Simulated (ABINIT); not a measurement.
Planning a run of ABINIT 10.8.3 on GaS (P6_3/mmc). The input:

```
acell 3*1.0 Angstrom
rprim 
  3.585000000019 -0.000000000004 0.000000000000
  -1.792500000006 3.104701072586 0.000000000000
  0.000000000000 0.000000000000 15.500000000000
ntypat 2
znucl 31 16
natom 8
typat 1 1 1 1 2 2 2 2
xred 
  0.333333333333 0.666666666667 0.170000000000
  0.666666666667 0.333333333333 0.670000000000
  0.333333333333 0.666666666667 0.330000000000
  0.666666666667 0.333333333333 0.830000000000
  0.333333333333 0.666666666667 0.600000000000
  0.666666666667 0.333333333333 0.100000000000
  0.333333333333 0.666666666667 0.900000000000
  0.666666666667 0.333333333333 0.400000000000
pp_dirpath "pseudos"
pseudos "Ga.upf, S.upf"
ecut 45
nspinor 2
ngkpt 3 3 1
nshiftk 1
shiftk 0 0 0
kptopt 1
chksymbreak 0
istwfk *1
occopt 1
irdwfk 1
optdriver 3
nband 268
ecuteps 3.5
inclvkb 0
awtr 1
symchi 1
indata_prefix "in"
outdata_prefix "out"
tmpdata_prefix "tmp"
gwmem 10
```

```sh
OMP_NUM_THREADS=1 mpirun -n 8 abinit run.abi > log
```

Estimate wall time and host memory on 8 MPI ranks of Intel Xeon 6975P-C (Granite Rapids), shared host.

It took 4.1 min; on shared hardware allow 2.1 min to 8.3 min. Peak host memory was 2.6 GiB.

[Paths, hosts, dates, memory and timing lines, banners, echoed tables and standing remarks are left out of the program output.]

[Logs are printed without paths, hosts, clocks, repeated set-up lines and the standing remarks that a program may print on its own settings, such as how far it seeks lower states.]

[Runs of the session that timed out or met a known fault of the program may be left out.]

[Hosts, paths, dates, database ids (printed as entryN), source tags and the programs' standing remarks are cut or masked in the printed files.]

[G0W0 gaps are taken among the corrected bands and points alone; a level outside them can change the order at an edge.]

[Where the unnamed code stands beside ABINIT at settings called matched, ABINIT's density can come from a denser mesh and the files from another edition; pairs whose starting gaps differed by over 0.03 eV were left out, so agreement reads better than it is.]
